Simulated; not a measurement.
## Supercells of P6_3/mmc (COD entry) MoS2, displaced supercell (54 atoms): plane waves and support functions

The cell holds 54 atoms: 18 Mo and 36 S. Its edges and angles: a = 9.507 Å, b = 9.507 Å, c = 12.324 Å, α = 90.0°, β = 90.0°, γ = 120.0°. It derives from MoS2 (P6_3/mmc, COD entry), repeated 3×3×1. P6_3/mmc (COD entry) MoS2 (cell 3.169, 3.169, 12.32, 90, 90, 120), 3 x 3 x 1 conventional cells; every coordinate displaced by a Gaussian of 0.05 A.

| Property | Result |
| --- | --- |
| method | Kohn-Sham DFT, RPBE, PAW (set soft_2), plane waves (and 1 further level or step) |
| program | unnamed code |
| settings of one run | cutoff 420 eV, 4×4×3 k-mesh, Fermi-Dirac occupations, smearing width 0.05 eV, threads 8, outputs asked (dos, eigenvalues, forces, populations, stress), repeats 1×1×1, PAW set soft 2 |
| cost | 5 runs, 13 min in all on 8 threads of Arm Neoverse V1, shared host (the runs of this entry) |
| notes | The database entry behind the starting cell differs from later determinations by our own check (about 0.3 % long). The highest filled and lowest empty levels differ by 0.822 eV (on the run’s k-points); a semilocal functional tends to put such gaps too low. The main run has no spin polarisation, so moments on Mo can’t form in it, and no Hubbard term. |
| free energy per atom | -2258.7918 eV/atom |
| density | 4.96 g/cm³ |
| pressure | 7.172 GPa |
| r.m.s. force component | 1.125 eV/Å |
| spacing of highest filled and lowest empty level | 0.8217 eV |
| wall time of the 5 DFT runs | 13 min |

Repeating the cell at Γ samples more k-points: in plane waves the energy difference from the dense mesh goes from 0.919 meV/atom at 54 atoms to 4.47 at 216, and the force difference from 118 to 8.5 meV/Å. At equal size the support functions lie 0.91 to 0.95 meV/atom below plane waves, likely because their grid holds more waves than 420 eV; no run tests this.

[Hosts, paths, dates, database ids (printed as entryN), source tags and the programs' standing remarks are cut or masked in the printed files.]
